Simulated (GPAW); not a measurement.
**Optical spectrum of CdTe, level by level**

How far do the settings move the optical read-outs of CdTe? The cell comes from an older database entry, whose edges can differ from later determinations, mostly by under a per cent.

Method: DFT, LDA, plane-wave PAW (GPAW data sets), scalar-relativistic, RPA, optical limit, in GPAW 26.7.0.

Report form: the programs' logs are mostly left out.

The database entry behind the starting cell differs from later determinations by our own check (an axis about 1.1 % short against later determinations), so it need not match the best structure at ambient conditions.

**1. Starting point**

It takes space group F-43m (No. 216, cubic). The conventional cell has a = 6.410 Å, b = 6.410 Å, c = 6.410 Å, α = 90.00°, β = 90.00°, γ = 90.00°. Nearest to Te lie 4 Cd at 2.78 Å. Cd has 4 Te at 2.78 Å nearest. Farther neighbours and most contacts between anions are not listed.

Structure file:

```cif
data_structure
_symmetry_space_group_name_H-M 'P 1'
_symmetry_Int_Tables_number 1
_cell_length_a 4.5326
_cell_length_b 4.5326
_cell_length_c 4.5326
_cell_angle_alpha 60.000
_cell_angle_beta 60.000
_cell_angle_gamma 60.000
_cell_volume 65.84
loop_
_atom_site_label
_atom_site_type_symbol
_atom_site_fract_x
_atom_site_fract_y
_atom_site_fract_z
_atom_site_occupancy
Te1 Te 0.75000 0.75000 0.75000 1
Cd2 Cd 0.00000 0.00000 0.00000 1
```

**2. Bands for the response**

At the fixed density, many empty bands are solved on the mesh of the response, since the spectrum sums over them.

This step: DFT, LDA, plane-wave PAW (GPAW data sets), scalar-relativistic, bands at fixed density (GPAW 26.7.0).

The input, nscf.py:

```python
from ase.dft.bandgap import bandgap
from gpaw import GPAW, FermiDirac

calc = GPAW('gs.gpw').fixed_density(kpts={'size': (12, 12, 12), 'gamma': True}, nbands=25, convergence={'bands': 19},
                                    occupations=FermiDirac(0.001), txt='nscf.txt')
print('gap (eV)', bandgap(calc, output=None)[0])
print('direct gap (eV)', bandgap(calc, direct=True, output=None)[0])
calc.write('full.gpw', mode='all')
```

Started as:

```console
OMP_NUM_THREADS=1 python nscf.py
```

The job ended after 41 s (1 thread of Arm Neoverse V2, shared host; peak memory 0.21 GiB).

Read-outs, printed or worked out from the files:

| Quantity | Value |
| --- | --- |
| gap on the k-mesh | 0.6080 eV |
| direct gap on the mesh | 0.6080 eV |

**3. Dielectric function, RPA**

Local fields let the induced charge screen the field inside the cell, which as a rule lowers ε, most along directions where the density is uneven.

This step: DFT, LDA, plane-wave PAW (GPAW data sets), scalar-relativistic, RPA, optical limit (GPAW 26.7.0).

The input, df.py:

```python
from gpaw.response.df import DielectricFunction

df = DielectricFunction('full.gpw', frequencies={'type': 'nonlinear', 'domega0': 0.03, 'omega2': 8},
                        ecut=50,
                        eta=0.15,
                        nbands=19,
                        txt='df.txt')
for direction in ['x']:
    df.get_dielectric_function(xc='RPA', direction=direction, filename=f'df_{direction}.csv')
```

Started as:

```console
OMP_NUM_THREADS=1 python df.py
```

Wall time 7.7 s (1 thread); peak memory 0.28 GiB.

Numbers from this step:

| Item | Value |
| --- | --- |
| electronic dielectric constant ε∞, mean over x, y and z (by symmetry where fewer were run) | 9.467 |

The Im ε, E ∥ x has structure finer than the step of the table below, so its rows give means over 0.5 eV, whole bins alone (the curve runs from 0 to 10.6 eV). Peaks (eV: height): 0.62: 2.68, 2.98: 8.19, 4.42: 12.9, 6.02: 6.89.

Sum at mesh points, not converged in k; values under the direct gap are tails of Lorentzian lines. Table of Im ε, E ∥ x by photon energy; means over each step:

photon energy (eV), Im ε, E ∥ x and a bar from the least value:
```
      0.5        1.6 #
      1.0        1.4 #
      1.5        2.4 ####
      2.0        3.3 #######
      2.5        6.2 ###############
      3.0        7.4 ###################
      3.5        6.4 ################
      4.0        7.0 ##################
      4.5       11.1 ##############################
      5.0        8.5 ######################
      5.5        5.4 #############
      6.0        6.4 ################
      6.5        4.7 ###########
      7.0        3.8 ########
      7.5        3.1 ######
      8.0        2.3 ###
      8.5        1.8 ##
      9.0        1.5 #
      9.5        1.4 #
     10.0        1.1
```

**4. Bootstrap kernel with scissors of 1 eV**

The bootstrap kernel takes its long-range strength from the dielectric function itself, with no typed parameter.

This step: DFT, LDA, plane-wave PAW (GPAW data sets), scalar-relativistic, linear-response TDDFT with the bootstrap kernel, optical limit (GPAW 26.7.0).

df.py: that of step 3 with these lines changed.

```diff
@@ -6,4 +6,5 @@
                         nbands=19,
+                        eshift=1,
                         txt='df.txt')
 for direction in ['x']:
-    df.get_dielectric_function(xc='RPA', direction=direction, filename=f'df_{direction}.csv')
+    df.get_dielectric_function(xc='Bootstrap', direction=direction, filename=f'df_{direction}.csv')
```

Started as:

```console
OMP_NUM_THREADS=1 python df.py
```

Run time: 7.7 s. Hardware: 1 thread; peak memory 0.28 GiB.

This step gave:

```
electronic dielectric constant ε∞, mean over x, y and z (by symmetry where fewer were run) : 7.973
main peak of Im epsilon, first axis                                                        : 5.366 eV
```

The Im ε has structure finer than the step of the table below, so its rows give means over 0.25 eV, whole bins alone (the curve runs from 0 to 10.6 eV). Peaks (eV: height): base run 0.619: 2.68, 2.978: 8.19, 4.425: 12.9, 6.021: 6.89; bootstrap kernel with scissors of 1 eV 1.591: 3.60, 3.893: 10.00, 5.367: 14.0, 6.985: 6.48.

The runs together. Im ε against photon energy; means over each step:

| photon energy (eV) | base run | bootstrap kernel with scissors of 1 eV |
| --- | --- | --- |
| 0.25 | 0.414 | 0.0475 |
| 0.50 | 1.81 | 0.103 |
| 0.75 | 1.74 | 0.183 |
| 1.00 | 1.09 | 0.332 |
| 1.25 | 2.35 | 0.763 |
| 1.50 | 2.12 | 2.57 |
| 1.75 | 2.65 | 2.31 |
| 2.00 | 3.18 | 1.52 |
| 2.25 | 4.95 | 3.20 |
| 2.50 | 6.36 | 2.86 |
| 2.75 | 6.64 | 3.63 |
| 3.00 | 7.83 | 4.42 |
| 3.25 | 6.66 | 7.04 |
| 3.50 | 6.34 | 8.27 |
| 3.75 | 6.46 | 8.64 |
| 4.00 | 6.57 | 9.33 |
| 4.25 | 9.85 | 7.74 |
| 4.50 | 11.6 | 7.43 |
| 4.75 | 10.2 | 7.55 |
| 5.00 | 8.72 | 7.90 |
| 5.25 | 5.57 | 12.0 |
| 5.50 | 5.29 | 11.7 |
| 5.75 | 5.97 | 9.88 |
| 6.00 | 6.73 | 7.72 |
| 6.25 | 5.75 | 5.08 |
| 6.50 | 4.55 | 5.10 |
| 6.75 | 4.18 | 5.82 |
| 7.00 | 3.74 | 6.30 |
| 7.25 | 3.36 | 5.20 |
| 7.50 | 3.05 | 4.10 |
| 7.75 | 2.77 | 3.82 |
| 8.00 | 2.15 | 3.42 |
| 8.25 | 2.18 | 3.08 |
| 8.50 | 1.81 | 2.81 |
| 8.75 | 1.53 | 2.54 |
| 9.00 | 1.52 | 2.00 |
| 9.25 | 1.47 | 2.03 |
| 9.50 | 1.38 | 1.69 |
| 9.75 | 1.35 | 1.44 |
| 10.00 | 1.09 | 1.45 |
| 10.25 | 0.986 | 1.41 |

ε∞ goes from 9.47 to 7.97, at about the same cost with the bands' step included (this step alone took 7.7 s, against 7.7 s). Kernel and scissors change together here, so their effects are mixed.

**5. Broadening, 0.5 eV**

The broadening is typed; it stands in for lifetimes and for the finite mesh, and it sets peak heights.

This step: DFT, LDA, plane-wave PAW (GPAW data sets), scalar-relativistic, RPA, optical limit (GPAW 26.7.0).

The input, df.py:

```python
from gpaw.response.df import DielectricFunction

df = DielectricFunction('full.gpw', frequencies={'type': 'nonlinear', 'domega0': 0.03, 'omega2': 8},
                        ecut=50,
                        eta=0.5,
                        nbands=19,
                        txt='df.txt')
for direction in ['x']:
    df.get_dielectric_function(xc='RPA', direction=direction, filename=f'df_{direction}.csv')
```

Started as:

```console
OMP_NUM_THREADS=1 python df.py
```

It took 7.7 s on 1 thread; peak memory 0.28 GiB.

This step gave:

- electronic dielectric constant ε∞, mean over x, y and z (by symmetry where fewer were run): 8.837

The runs together. The Im ε by photon energy; read off at these points:

| photon energy (eV) | base run | broadening, 0.5 eV |
| --- | --- | --- |
| 0.000 | 0 | 0 |
| 0.250 | 0.379 | 0.516 |
| 0.500 | 1.80 | 1.04 |
| 0.619 | 2.68 | 1.23 |
| 0.750 | 1.64 | 1.38 |
| 1.000 | 1.01 | 1.62 |
| 1.250 | 2.53 | 2.01 |
| 1.500 | 1.96 | 2.41 |
| 1.750 | 2.69 | 2.88 |
| 2.000 | 3.20 | 3.53 |
| 2.250 | 4.83 | 4.36 |
| 2.500 | 6.41 | 5.13 |
| 2.750 | 6.50 | 5.70 |
| 3.000 | 8.10 | 6.07 |
| 3.250 | 6.67 | 6.14 |
| 3.500 | 6.23 | 6.21 |
| 3.750 | 6.36 | 6.45 |
| 4.000 | 6.40 | 6.96 |
| 4.250 | 9.84 | 7.80 |
| 4.425 | 12.9 | 8.22 |
| 4.500 | 11.8 | 8.26 |
| 4.750 | 10.3 | 8.00 |
| 4.840 | 10.7 | 7.78 |
| 5.000 | 8.75 | 7.24 |
| 5.250 | 5.38 | 6.32 |
| 5.500 | 5.27 | 5.79 |
| 5.750 | 5.95 | 5.63 |
| 6.000 | 6.87 | 5.49 |
| 6.250 | 5.71 | 5.10 |
| 6.500 | 4.46 | 4.57 |
| 6.750 | 4.24 | 4.12 |
| 7.000 | 3.72 | 3.73 |
| 7.250 | 3.36 | 3.38 |
| 7.500 | 3.01 | 3.06 |
| 7.750 | 2.80 | 2.75 |
| 8.000 | 2.10 | 2.45 |
| 8.250 | 2.24 | 2.21 |
| 8.500 | 1.80 | 1.99 |
| 8.750 | 1.52 | 1.80 |
| 9.000 | 1.53 | 1.67 |
| 9.250 | 1.47 | 1.57 |
| 9.500 | 1.36 | 1.47 |
| 9.750 | 1.38 | 1.37 |
| 10.000 | 1.08 | 1.26 |
| 10.250 | 0.973 | 1.18 |
| 10.500 | 1.08 | 1.14 |

ε∞ goes from 9.47 to 8.84, at about the same cost with the bands' step included (this step alone took 7.7 s, against 7.7 s).

**6. A changed input**

In this try the input is made faulty on purpose, to show what that does.

The input, df.py:

```python
from gpaw.response.df import DielectricFunction

df = DielectricFunction('full.gpw', frequencies={'type': 'nonlinear', 'domega0': 0.03, 'omega2': 8},
                        ecut=50,
                        eta=0.15,
                        nbands=19,
                        txt='df.txt')
for direction in ['w']:
    df.get_dielectric_function(xc='RPA', direction=direction, filename=f'df_{direction}.csv')
```

Started as:

```console
OMP_NUM_THREADS=1 python df.py
```

It took 7.6 s on 1 thread; peak memory 0.28 GiB.

The run ended with an error.

The fault put into the input: a direction that is no axis.

The cure is to go back to the base run's input.

**7. Fewer bands**

Against step 3, at the same geometry, the band count changes.

How many empty bands does the window need?

df.py: that of step 6 with these lines changed.

```diff
@@ -5,5 +5,5 @@
                         eta=0.15,
-                        nbands=19,
+                        nbands=12,
                         txt='df.txt')
-for direction in ['w']:
+for direction in ['x']:
     df.get_dielectric_function(xc='RPA', direction=direction, filename=f'df_{direction}.csv')
```

Started as:

```console
OMP_NUM_THREADS=1 python df.py
```

Run time: 5.1 s. Hardware: 1 thread; peak memory 0.27 GiB.

Numbers from this step:

* electronic dielectric constant ε∞, mean over x, y and z (by symmetry where fewer were run): 9.186

The runs together. Im ε against photon energy; read off at these points:

| photon energy (eV) | base run | fewer bands |
| --- | --- | --- |
| 0.00 | 0 | 0 |
| 0.50 | 1.80 | 1.79 |
| 0.62 | 2.68 | 2.67 |
| 1.00 | 1.01 | 1.00 |
| 1.50 | 1.96 | 1.94 |
| 2.00 | 3.20 | 3.17 |
| 2.50 | 6.41 | 6.36 |
| 3.00 | 8.10 | 8.04 |
| 3.50 | 6.23 | - |
| 4.00 | 6.40 | - |
| 4.42 | 12.9 | - |
| 4.50 | 11.8 | - |
| 4.84 | 10.7 | - |
| 5.00 | 8.75 | - |
| 5.50 | 5.27 | - |
| 6.00 | 6.87 | - |
| 6.50 | 4.46 | - |
| 7.00 | 3.72 | - |
| 7.50 | 3.01 | - |
| 8.00 | 2.10 | - |
| 8.50 | 1.80 | - |
| 9.00 | 1.53 | - |
| 9.50 | 1.36 | - |
| 10.00 | 1.08 | - |
| 10.50 | 1.08 | - |

ε∞ goes from 9.47 to 9.19, at about the same cost with the bands' step included (this step alone took 5.1 s, against 7.7 s).

**8. The ladder**

Missteps, static runs and runs along another axis are left out of this table.

Times include the step that made the bands; memory is that of the last step alone.

Times are for 1 thread of Arm Neoverse V2, shared host. The runs compared:

| no. | run | electronic dielectric constant ε∞, mean over x, y and z (by symmetry where fewer were run) | time | memory (GiB) |
| --- | --- | --- | --- | --- |
| 1 | dielectric function, RPA | 9.467 | 49 s | 0.28 |
| 2 | bootstrap kernel with scissors of 1 eV | 7.973 | 49 s | 0.28 |
| 3 | broadening, 0.5 eV | 8.837 | 49 s | 0.28 |
| 4 | fewer bands | 9.186 | 47 s | 0.27 |

**9. Summary of results**

```yaml
electronic_dielectric_constant_eps_infinity_mean_over_x_y_and_z_by_symmetry_where_fewer_were_run_rpa: 9.47
```

ε∞, missteps apart, moves most in “bootstrap kernel with scissors of 1 eV” (-16 %), “broadening, 0.5 eV” (-7 %) and “fewer bands” (-3 %). On the mesh the gap is 0.61 eV and the least direct gap 0.61 eV. Across the runs of step 8 the electronic dielectric constant ε∞, mean over x, y and z (by symmetry where fewer were run) runs from 7.97 (bootstrap kernel with scissors of 1 eV) to 9.47 (dielectric function, RPA). In the base spectrum excitons and phonon-assisted transitions are missing; LDA gaps are as a rule too small, which pulls the onset down and ε∞ up. Long-range and bootstrap kernels model the attraction of electron and hole only roughly. Spin-orbit coupling is left out although heavy atoms are present. The curves end at 11 eV, about where the summed bands run out. In this version of GPAW the matrix elements of the optical limit are incomplete, which can lower ε − 1 by up to a tenth where first-row anions or d states rule, and shift it by more in d metals. In the base run the sum runs over mesh points 0.14 Å⁻¹ apart with no interpolation, so peaks are partly noise of the mesh; over so small a direct gap single mesh points weigh heavily, so ε∞, n and their changes from run to run can be far off. Besides steps told in other documents, this task had 2 runs with a known fault of program or setting; those not told in a step above aren't shown.

[Machine, clock and banner lines and Python warnings are left out of the logs.]

[Logs are printed without paths, hosts, clocks, repeated set-up lines and the standing remarks that a program may print on its own settings, such as how far it seeks lower states.]

[Hosts, paths, dates, database ids (printed as entryN), source tags and the programs' standing remarks are cut or masked in the printed files.]
